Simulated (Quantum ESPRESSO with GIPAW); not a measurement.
# SiO2: reducing one 17O shielding tensor by hand

A GIPAW calculation (PBEsol, plane-wave PAW, Quantum ESPRESSO with GIPAW in a patched development version; no macroscopic shape term) gives this shielding tensor, in ppm and Cartesian axes, for one O site of SiO2 (atom 17; bridging Si-O-Si, 149°; site symmetry m):

```
    180.35        0.00        1.70
      0.00      261.68        0.00
      0.39        0.00      181.99
```

The cell is the I4_1/amd form of a database entry, atoms relaxed, static and at 0 K.

**Task.** Find the isotropic shielding, the principal values, span and skew, and the reduced anisotropy and asymmetry.

1. The isotropic value is a third of the trace: (180.35 + 261.68 + 181.99) / 3 = 208.0 ppm.

2. Line positions depend to first order on the symmetric part alone, (σ + σᵀ)/2. The antisymmetric part, at most 0.7 ppm here, drops out. Less the isotropic value, the symmetric part is

```
    -27.66        0.00        1.04
      0.00       53.67        0.00
      1.04        0.00      -26.02
```

3. For this traceless matrix D, let p = tr(D²)/6 = 720.8 and q = det(D)/2 = 19281. With φ = arccos(q / p^(3/2)) / 3 = 1.64°, the eigenvalues are 2√p cos(φ + 120°·m): 53.7, -25.5 and -28.2. So σ11 = 179.8, σ22 = 182.5 and σ33 = 261.7 ppm.

4. Span Ω = σ33 − σ11 = 81.8 ppm. Skew κ = 3(σ_iso − σ22)/Ω = 0.94.

5. In the Haeberlen order, zz is the value farthest from σ_iso (261.7), yy the nearest (182.5). The reduced anisotropy is σ_zz − σ_iso = 53.7 ppm and η = (σ_yy − σ_xx)/(σ_zz − σ_iso) = 0.05.

6. From the shielding alone, a static powder pattern of a rigid site is 81.8 ppm wide, with its peak 79.2 ppm from the most shielded edge; the quadrupolar coupling of this nucleus reshapes it and can swamp it.

Measured cost of this study's runs, whether or not they are used above (PBEsol, SiO2, 24 atoms, k-mesh 2×2×2, cutoff 55 Ry), all on 4 MPI ranks of Arm Neoverse V2, shared host:

| program | run | wall time |
| --- | --- | --- |
| Quantum ESPRESSO's pw.x | SCF | 6.1 min |
| Quantum ESPRESSO's gipaw.x | NMR shieldings | 24 min |

Each time is that of one step. Some steps read the files of earlier runs, which need not all be listed here.

[Banner, clock, file and message-heading lines were taken out of the pw.x and gipaw.x logs.]

[Logs are printed without paths, hosts, clocks, repeated set-up lines and the standing remarks that a program may print on its own settings, such as how far it seeks lower states.]

[Hosts, paths, dates, database ids (printed as entryN), source tags and the programs' standing remarks are cut or masked in the printed files.]

[This study's Quantum ESPRESSO runs used a patched development version (8.0dev).]
